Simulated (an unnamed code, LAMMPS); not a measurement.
## Glassy 46SiO2-16Al2O3-16BaO-16Li2O-5Sc2O3 (mol %) (121 atoms): a reference run and its variants

Density of this cell: 3.33 g/cm³. The cell holds 121 atoms: 17 Si, 12 Al, 6 Ba, 12 Li, 4 Sc and 70 O. Its edges and angles: a = 11.443 Å, b = 11.443 Å, c = 11.443 Å, α = 90.0°, β = 90.0°, γ = 90.0°. 121 atoms (17 Si, 12 Al, 6 Ba, 12 Li, 4 Sc, 70 O) placed at random at 3.16 g/cm³, melted at 4000 K for 10 ps at fixed volume with the Morse and Coulomb pair potential with partial charges (Pedone, Malavasi, Menziani, Cormack and Segre, J. Phys. Chem. B 110, 11780 (2006)). Quenched from 4000 K to 300 K at 100 K/ps and fixed volume, held 10 ps at zero pressure, then minimised at fixed cell.

Geometry: as in the input.

Reference run: Kohn-Sham DFT, PBE, PAW (set soft_2), plane waves (unnamed code), cutoff 420 eV, Γ point, fermi-dirac smearing of 0.05 eV.

```
r.m.s. force component                           : 0.8572 eV/Å
pressure                                         : 7.228 GPa
gap (highest filled to lowest empty level) : 3.048 eV
SCF cycles                                       : 10
time                                             : 16 s on 8 threads of Arm Neoverse V2, shared host
```

Q: Estimate how much each variant changes the results, and its time and memory.
- own harder PAW set (930 eV)
- spin polarised
- dispersion D4
- cutoff 500 eV
- scf.convergence.dr2_threshold = 1e-08 and scf.n_extra_bands = 4

Each row is set against the plane-wave reference (Kohn-Sham DFT, PBE, PAW (set soft_2), plane waves; r.m.s. force component 0.857 eV/Å). Energies are set beside the reference only for runs with its functional, potentials and electron count. The program adds a Pulay correction for the finite basis to its stress, so pressure follows the cutoff otherwise than in a code without one. Times are for 8 threads of Arm Neoverse V2, shared host. The reference's time includes ELF and grids, which some other runs skip.

```csv
run,"Δ force, r.m.s. (meV/Å)",share of r.m.s. force (%),Δ energy (meV/atom),Δ pressure (GPa),Δ gap (eV),cycles,time,host memory (GiB)
reference,-,-,-,-,-,10,16 s,2.3
own harder PAW set (930 eV),5.82,0.678,-,-0.0341,0.0036,12,55 s,7.2
spin polarised §,0.016,0.0018,0,0,0,18,26 s,3.5
dispersion D4,10.9,1.27,-,-2.3,0,10,16 s,2.3
cutoff 500 eV,0.557,0.0649,-2.96,0.0138,2.0e-4,10,19 s,2.9
scf.convergence.dr2_threshold = 1e-08 and scf.n_extra_bands = 4,0.009,0.001,0,0,0,12,13 s,2.1
```

§ No starting moments were typed, so this run doesn't test for magnetism.

Among the changes of functional, dispersion, potentials or spin set against this reference that can be judged, dispersion D4 moves the forces most, by 11 meV/Å r.m.s. (1.3 %). Left aside here: spin polarised (0.016 meV/Å). Among numerical settings the force difference runs from 0.009 meV/Å (scf.convergence.dr2_threshold = 1e-08 and scf.n_extra_bands = 4) to 0.56 meV/Å (cutoff 500 eV). 

[Logs are printed without paths, hosts, clocks, repeated set-up lines and the standing remarks that a program may print on its own settings, such as how far it seeks lower states.]

[Hosts, paths, dates, database ids (printed as entryN), source tags and the programs' standing remarks are cut or masked in the printed files.]
